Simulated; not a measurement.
# Optical spectrum of BP, level by level

Aim: to see which settings the spectrum of BP depends on, and what each costs.

Calculated with an electronic-structure code; DFT, PBE, plane-wave PAW, default files, scalar-relativistic, independent-particle optical response without local fields.

### 1. The starting structure

The structure is cubic, space group F-43m (No. 216). Conventional cell: a = 4.538 Å, b = 4.538 Å, c = 4.538 Å, α = 90.00°, β = 90.00°, γ = 90.00°. Nearest to P lie 4 B at 1.97 Å. Nearest to B lie 4 P at 1.97 Å. Farther neighbours are not listed.

### 2. Spectrum

With the density converged, the vertical transitions are summed over the zone.

input.yaml

```yaml
crystal:
  lattice:
    - [0.0, 2.269, 2.269]
    - [2.269, 0.0, 2.269]
    - [2.269, 2.269, 0.0]
  atoms:
    - { symbol: P, position: [0.75, 0.75, 0.75] }
    - { symbol: B, position: [0.0, 0.0, 0.0] }
kpoints:
  mp_grid: { grid: [8, 8, 8] }
scf:
  occupations: { method: fixed }
hamiltonian:
  xc: pbe
  pseudopotentials: { kind: paw }
output:
  optics:
    e_range: [0, 25]
    de: 0.05
    sigma: 0.1
    nscf_kmesh: { grid: [11, 11, 11] }
    bands: auto
```

Run with:

```console
dft run input.yaml --threads 2 --pin off --max-ram 5120MiB --backend cpu --events-out ev --progress --plain --runs-dir out
```

Numbers of over 12 decimals in the logs are rounded to 6 here.

The log of the run:

```text
[...]
Crystal: 2 atoms, lattice volume = 23.363 Å³
Basis set: ecut = 420 eV, 459 PW (Γ)
Bands: 8, of which v1, the nominal top of the filled ones, is band 4 counted from 1 (3 counted from 0)
[...]
Space group: F-43m (ITA 216), of the structure as read, at distance tolerance 2.9e-5 Å
k-points: 29 of 512 (time reversal used)
[...]
preconditioner: auto → none  [insulator: Δε(μ)=1.270 eV  Ē_g=12.805 eV  n_scr=0 (ndim 8)  ℏωp=21.7 eV  f_vac=0.000  ε∞_Penn≈3.9]
[...]
SCF 1 converged in 8 iterations: F = -912.444574 eV  dr2 = 2.06e-12
[...]
SCF converged after 8 iterations
Free energy (F): -912.444574 eV
[...]
Fermi energy:    9.265197 eV
[...]
(head of the table of spectra)
# eps_inf(xx yy zz) = 9.492862 9.492862 9.492862
# eps_inf_bands = all
# eps_inf_summed_bands(xx yy zz) = 9.484554 9.484554 9.484554
# eps_inf_completed(xx yy zz) = 9.492862 9.492862 9.492862
# k_sum = mesh_cells
# eps2_relative_error = 0.0024
# eps_inf_relative_error = 0.0037
# f_sum_n_eff(xx yy zz) = 7.180625 7.180625 7.180625 of n_electrons = 8.000000
# f_sum_n_eff_momentum_only(xx yy zz) = 8.541869 8.541869 8.541869
# n_bands = 23
# n_bands_set_by = photon_energy
# valid_up_to_ev = 37.074615
# evaluated_top_ev = 54.800000
# all_electron_strengths = true
# band_completion = completed
# lanczos_steps = 6
# wanted_up_to_ev = 28.284740
# change_inside_cells = 0.0002 (estimated)
```

It took 7.5 s on 2 threads of Arm Neoverse V1, shared host; peak memory 0.47 GiB; 14 s of CPU time.

Numbers from this step:

| Property | Result |
| --- | --- |
| electronic dielectric constant ε∞, mean over x, y and z (by symmetry where fewer were run) | 9.493 |
| absorption onset, first axis (α over 10⁴ cm⁻¹, or the direct gap if that lies higher) | 3.404 eV |
| main peak of Im epsilon, first axis | 5.839 eV |
| centre of weight of the strongest loss peak in the window | 22.17 eV |
| photocurrent from vertical transitions in a film 500 nm thick on a perfect mirror (two passes), AM1.5G, no front reflection, all carriers collected | 0.5940 mA/cm² |
| least direct gap on the mesh | 3.404 eV |
| bands summed | 23 |
| spectra valid up to | 37.07 eV |
| program's estimate of the k-sum error in Im epsilon | 0.24 % |
| electrons in the f-sum | 7.181 |

The Im ε, any direction has structure finer than the step of the table below, so its rows give means over 1 eV, whole bins alone (the curve runs from 0 to 25 eV). Peaks (eV: height): 5.8: 49.7.

The Im ε, any direction by photon energy; means over each step:

```
photon energy (eV)  Im ε, any direction
                 2                    0
                 3                0.181
                 4                 4.88
                 5                 11.8
                 6                 31.7
                 7                 13.0
                 8                 7.53
                 9                 4.75
                10                 3.00
                11                 2.29
                12                 1.71
                13                 1.24
                14                0.961
                15                0.739
                16                0.578
                17                0.429
                18                0.355
                19                0.301
                20                0.267
                21                0.195
                22                0.165
                23                0.128
                24               0.0795
```

### 3. Static response, r2SCAN

A static field by perturbation theory: the induced potential is included, and the Born charges come with it.

This step: DFT, r2SCAN, plane-wave PAW, default files, scalar-relativistic, static field response by perturbation theory with local fields.

input.yaml, the sections that differ from step 2:

```yaml
hamiltonian:
  xc: r2scan
  pseudopotentials: { kind: paw }
dielectric: {}
# crystal, kpoints, scf: as in step 2
# output: removed
```

The log of the run:

```text
[...]
Crystal: 2 atoms, lattice volume = 23.363 Å³
Basis set: ecut = 500 eV, 609 PW (Γ), exchange–correlation on 96×96×96 points (64 copies of the dense FFT grid, shifted against one another)
Bands: 8, of which v1, the nominal top of the filled ones, is band 4 counted from 1 (3 counted from 0)
[...]
k-points: 95 of 512 (irreducible under 4 space group operations, time reversal used)
[...]
SCF 1 converged in 8 iterations: F = -916.685296 eV  dr2 = 3.56e-11
[...]
DFPT response loops at Γ: preconditioner auto → none (the input reference at scf.mixing.eps_inf says where Resta's filter doesn't serve); β = 0.50; Broyden in place of MSR1
[...]
Bands: 5, of which v1, the nominal top of the filled ones, is band 4 counted from 1 (3 counted from 0)
k-points: 60 of 512 (irreducible under 6 space group operations, time reversal used)
[...]
SCF 1 converged in 3 iterations: F = -916.686240 eV  dr2 = 1.10e-8
[...]
SCF converged after 8 iterations
Free energy (F): -916.685296 eV
[...]
Fermi energy:    9.235080 eV
[...]
ε∞ (high-frequency dielectric tensor):
[...]
solved inside a basis spanned on kpoints, on 8×8×8 k-points, its susceptibility summed on 12×12×12: ε∞ is read to err by 2.9e-2, Z* by 5.5e-3 e (field_mesh: kpoints solves on kpoints); Z* is corrected for what the basis lacks
```

Run time: 16 s. Hardware: 2 threads; peak memory 0.49 GiB; 31 s of CPU time.

This step gave:

- electronic dielectric constant ε∞, mean over x, y and z (by symmetry where fewer were run): 8.743

ε∞ with local fields:

```
8.74 0.00 0.00
0.00 8.74 0.00
0.00 0.00 8.74
```

Diagonal elements. Born, by row:

```
atom  Z*xx (e)  Z*yy (e)  Z*zz (e)
  P1      0.46      0.46      0.46
  B2     -0.46     -0.46     -0.46
```

The ε∞ with local fields is isotropic, 8.74.

### 4. Functional LDA

Another local or semilocal functional on the same cell shows how much of the result is the choice of functional.

This step: DFT, LDA, plane-wave PAW, default files, scalar-relativistic, independent-particle optical response without local fields.

input.yaml, the sections that differ from step 3:

```yaml
hamiltonian:
  xc: lda
  pseudopotentials: { kind: paw }
output:
  optics:
    e_range: [0, 25]
    de: 0.05
    sigma: 0.1
    nscf_kmesh: { grid: [11, 11, 11] }
    bands: auto
# crystal, kpoints, scf: as in step 3
# dielectric: removed
```

The log of the run:

```text
[...]
Crystal: 2 atoms, lattice volume = 23.363 Å³
Basis set: ecut = 420 eV, 459 PW (Γ)
Bands: 8, of which v1, the nominal top of the filled ones, is band 4 counted from 1 (3 counted from 0)
[...]
k-points: 29 of 512 (time reversal used)
[...]
SCF 1 converged in 9 iterations: F = -876.623618 eV  dr2 = 2.47e-13
[...]
SCF converged after 9 iterations
Free energy (F): -876.623618 eV
[...]
Fermi energy:    9.056307 eV
[...]
(head of the table of spectra)
# eps_inf(xx yy zz) = 9.637748 9.637748 9.637748
# eps_inf_bands = all
# eps_inf_summed_bands(xx yy zz) = 9.629268 9.629268 9.629268
# eps_inf_completed(xx yy zz) = 9.637748 9.637748 9.637748
# k_sum = mesh_cells
# eps2_relative_error = 0.0024
# eps_inf_relative_error = 0.0037
# f_sum_n_eff(xx yy zz) = 7.160543 7.160543 7.160543 of n_electrons = 8.000000
# f_sum_n_eff_momentum_only(xx yy zz) = 8.560694 8.560694 8.560694
# n_bands = 23
# n_bands_set_by = photon_energy
# valid_up_to_ev = 36.930169
# evaluated_top_ev = 54.500000
# all_electron_strengths = true
# band_completion = completed
# lanczos_steps = 6
# wanted_up_to_ev = 28.284740
# change_inside_cells = 0.0002 (estimated)
```

The job ended after 7.4 s (2 threads; peak memory 0.47 GiB; 14 s of CPU time).

Numbers from this step:

- electronic dielectric constant ε∞, mean over x, y and z (by symmetry where fewer were run): 9.638
- absorption onset, first axis (α over 10⁴ cm⁻¹, or the direct gap if that lies higher): 3.376 eV
- main peak of Im epsilon, first axis: 5.773 eV
- photocurrent from vertical transitions in a film 500 nm thick on a perfect mirror (two passes), AM1.5G, no front reflection, all carriers collected: 0.6500 mA/cm²
- least direct gap on the mesh: 3.376 eV
- spectra valid up to: 36.93 eV
- electrons in the f-sum: 7.161

The Im ε has structure finer than the step of the table below, so its rows give means over 1 eV, whole bins alone (the curve runs from 0 to 25 eV). Peaks (eV: height): base run 5.8: 49.7; functional LDA 5.8: 49.8.

The runs together. Im ε against photon energy; means over each step:

```
photon energy (eV)  base run  functional LDA
                 2         0               0
                 3     0.181           0.259
                 4      4.88            5.22
                 5      11.8            12.9
                 6      31.7            31.8
                 7      13.0            12.5
                 8      7.53            7.37
                 9      4.75            4.63
                10      3.00            2.93
                11      2.29            2.24
                12      1.71            1.68
                13      1.24            1.22
                14     0.961           0.950
                15     0.739           0.728
                16     0.578           0.566
                17     0.429           0.428
                18     0.355           0.354
                19     0.301           0.302
                20     0.267           0.267
                21     0.195           0.184
                22     0.165           0.164
                23     0.128           0.118
                24    0.0795          0.0760
```

ε∞ goes from 9.49 to 9.64, the least direct gap goes from 3.40 to 3.38 eV, the onset goes from 3.40 to 3.38 eV and the main peak goes from 5.84 to 5.77 eV, at about the same cost.

### 5. Settings drawn wide

The geometry of step 2 again, with the cutoff and the density grid changed.

A run with unusual but legal settings.

This step: DFT, PBE, plane-wave PAW, default files, scalar-relativistic, independent-particle optical response without local fields.

input.yaml: that of step 4 with these lines changed.

```diff
@@ -13,3 +13,3 @@
 hamiltonian:
-  xc: lda
+  xc: pbe
   pseudopotentials: { kind: paw }
@@ -22 +22,4 @@
     bands: auto
+basis:
+  ecutwfc: "40.4 Ry"
+  xc_grid: 2
```

The log of the run:

```text
[...]
Crystal: 2 atoms, lattice volume = 23.363 Å³
Basis set: ecut = 549.670002 eV, 701 PW (Γ), exchange–correlation on 50×50×50 points (8 copies of the dense FFT grid, shifted against one another)
Bands: 8, of which v1, the nominal top of the filled ones, is band 4 counted from 1 (3 counted from 0)
[...]
k-points: 29 of 512 (time reversal used)
[...]
SCF 1 converged in 8 iterations: F = -912.446498 eV  dr2 = 9.50e-13
[...]
SCF converged after 8 iterations
Free energy (F): -912.446498 eV
[...]
Fermi energy:    9.264970 eV
[...]
(head of the table of spectra)
# eps_inf(xx yy zz) = 9.492579 9.492579 9.492579
# eps_inf_bands = all
# eps_inf_summed_bands(xx yy zz) = 9.484246 9.484246 9.484246
# eps_inf_completed(xx yy zz) = 9.492579 9.492579 9.492579
# k_sum = mesh_cells
# eps2_relative_error = 0.0024
# eps_inf_relative_error = 0.0037
# f_sum_n_eff(xx yy zz) = 7.180694 7.180694 7.180694 of n_electrons = 8.000000
# f_sum_n_eff_momentum_only(xx yy zz) = 8.541691 8.541691 8.541691
# n_bands = 23
# n_bands_set_by = photon_energy
# valid_up_to_ev = 37.068958
# evaluated_top_ev = 54.800000
# all_electron_strengths = true
# band_completion = completed
# lanczos_steps = 7
# wanted_up_to_ev = 28.284740
# change_inside_cells = 0.0002 (estimated)
```

It took 8.6 s on 2 threads; peak memory 0.49 GiB.

This step gave:

```
electronic dielectric constant ε∞, mean over x, y and z (by symmetry where fewer were run)                                                          : 9.493
absorption onset, first axis (α over 10⁴ cm⁻¹, or the direct gap if that lies higher)                                                               : 3.404 eV
main peak of Im epsilon, first axis                                                                                                                 : 5.839 eV
photocurrent from vertical transitions in a film 500 nm thick on a perfect mirror (two passes), AM1.5G, no front reflection, all carriers collected : 0.5938 mA/cm²
least direct gap on the mesh                                                                                                                        : 3.404 eV
spectra valid up to                                                                                                                                 : 37.07 eV
electrons in the f-sum                                                                                                                              : 7.181
```

The Im ε has structure finer than the step of the table below, so its rows give means over 1 eV, whole bins alone (the curve runs from 0 to 25 eV). Peaks (eV: height): base run 5.8: 49.7; settings drawn wide 5.8: 49.8.

The runs together. Table of Im ε by photon energy; means over each step:

```
photon energy (eV)  base run  settings drawn wide
                 2         0                    0
                 3     0.181                0.181
                 4      4.88                 4.88
                 5      11.8                 11.8
                 6      31.7                 31.7
                 7      13.0                 13.0
                 8      7.53                 7.53
                 9      4.75                 4.75
                10      3.00                 3.00
                11      2.29                 2.29
                12      1.71                 1.71
                13      1.24                 1.24
                14     0.961                0.961
                15     0.739                0.739
                16     0.578                0.578
                17     0.429                0.429
                18     0.355                0.355
                19     0.301                0.301
                20     0.267                0.267
                21     0.195                0.195
                22     0.165                0.165
                23     0.128                0.128
                24    0.0795               0.0795
```

ε∞ stays at 9.49, the least direct gap stays at 3.40 eV, the onset stays at 3.40 eV and the main peak stays at 5.84 eV, at about the same cost.

### 6. Settings drawn wide

A setting or two is moved away from the usual value to see whether the spectrum cares.

input.yaml: that of step 5 with these lines changed.

```diff
@@ -12,2 +12,3 @@
   occupations: { method: fixed }
+  eigensolver: { kind: davidson }
 hamiltonian:
@@ -22,4 +23 @@
     bands: auto
-basis:
-  ecutwfc: "40.4 Ry"
-  xc_grid: 2
```

The log of the run:

```text
[...]
Crystal: 2 atoms, lattice volume = 23.363 Å³
Basis set: ecut = 420 eV, 459 PW (Γ)
Bands: 8, of which v1, the nominal top of the filled ones, is band 4 counted from 1 (3 counted from 0)
[...]
k-points: 29 of 512 (time reversal used)
[...]
SCF 1 converged in 6 iterations: F = -912.444574 eV  dr2 = 9.40e-12
[...]
SCF converged after 6 iterations
Free energy (F): -912.444574 eV
[...]
Fermi energy:    9.265197 eV
[...]
(head of the table of spectra)
# eps_inf(xx yy zz) = 9.492861 9.492861 9.492861
# eps_inf_bands = all
# eps_inf_summed_bands(xx yy zz) = 9.484553 9.484553 9.484553
# eps_inf_completed(xx yy zz) = 9.492861 9.492861 9.492861
# k_sum = mesh_cells
# eps2_relative_error = 0.0024
# eps_inf_relative_error = 0.0037
# f_sum_n_eff(xx yy zz) = 7.180624 7.180624 7.180624 of n_electrons = 8.000000
# f_sum_n_eff_momentum_only(xx yy zz) = 8.541869 8.541869 8.541869
# n_bands = 23
# n_bands_set_by = photon_energy
# valid_up_to_ev = 37.074614
# evaluated_top_ev = 54.800000
# all_electron_strengths = true
# band_completion = completed
# lanczos_steps = 6
# wanted_up_to_ev = 28.284740
# change_inside_cells = 0.0002 (estimated)
```

Elapsed: 7.3 s, on 2 threads; peak memory 0.47 GiB.

Read-outs, printed or worked out from the files:

| Quantity | Value |
| --- | --- |
| photocurrent from vertical transitions in a film 500 nm thick on a perfect mirror (two passes), AM1.5G, no front reflection, all carriers collected | 0.5940 mA/cm² |

The Im ε has structure finer than the step of the table below, so its rows give means over 1 eV, whole bins alone (the curve runs from 0 to 25 eV). Peaks (eV: height): base run 5.8: 49.7; settings drawn wide 5.8: 49.7.

The runs together. Im ε against photon energy; means over each step:

(Unchanged from step 5.)

ε∞ stays at 9.49, the least direct gap stays at 3.40 eV, the onset stays at 3.40 eV and the main peak stays at 5.84 eV, at about the same cost.

### 7. Cost and result

Missteps, static runs and runs along another axis are left out of this table.

Times are for 2 threads of Arm Neoverse V1, shared host. Results by setting:

```
no.                  run  electronic dielectric constant ε∞, mean over x, y and z (by symmetry where fewer were run)  main peak of Im epsilon, first axis (eV)  absorption onset, first axis (α over 10⁴ cm⁻¹, or the direct gap if that lies higher) (eV)   time  memory (GiB)
  1             spectrum                                                                                       9.493                                     5.839                                                                                       3.404  7.5 s          0.47
  2       functional LDA                                                                                       9.638                                     5.773                                                                                       3.376  7.4 s          0.47
  3  settings drawn wide                                                                                       9.493                                     5.839                                                                                       3.404  8.6 s          0.49
  4  settings drawn wide                                                                                       9.493                                     5.839                                                                                       3.404  7.3 s          0.47
```

### 8. Summary of results

```json
{
  "electronic dielectric constant ε∞, mean over x, y and z (by symmetry where fewer were run) (independent particles)": "9.49",
  "absorption onset, first axis (α over 10⁴ cm⁻¹, or the direct gap if that lies higher)": "3.40 eV",
  "main peak of Im epsilon, first axis": "5.84 eV",
  "centre of weight of the strongest loss peak in the window, first axis": "22.2 eV",
  "photocurrent from vertical transitions in a film 500 nm thick on a perfect mirror (two passes), AM1.5G, no front reflection, all carriers collected": "0.594 mA/cm²",
  "electronic dielectric constant ε∞, mean over x, y and z (by symmetry where fewer were run) (static response, r2SCAN)": "8.74"
}
```

What this shows: ε∞ moves most in “functional LDA” (+2 %). It changes by under 1 % in “settings drawn wide” and “settings drawn wide”. Lines 0.1 eV wide carry a tail of absorption under the direct gap, past the threshold already at 3.33 eV. Across the runs of step 7 the electronic dielectric constant ε∞, mean over x, y and z (by symmetry where fewer were run) runs from 9.493 (settings drawn wide (3)) to 9.638 (functional LDA). In the base spectrum excitons and phonon-assisted transitions are missing, and so are local fields; PBE gaps are as a rule too small, which pulls the onset down and ε∞ up. In the base run ε includes the program's bounded estimate of what the bands above those summed add. Besides steps told in other documents, this task had 1 step that the program refused or didn't finish; those not told in a step above aren't shown.

[Logs are printed without paths, hosts, clocks, repeated set-up lines and the standing remarks that a program may print on its own settings, such as how far it seeks lower states.]

[Hosts, paths, dates, database ids (printed as entryN), source tags and the programs' standing remarks are cut or masked in the printed files.]
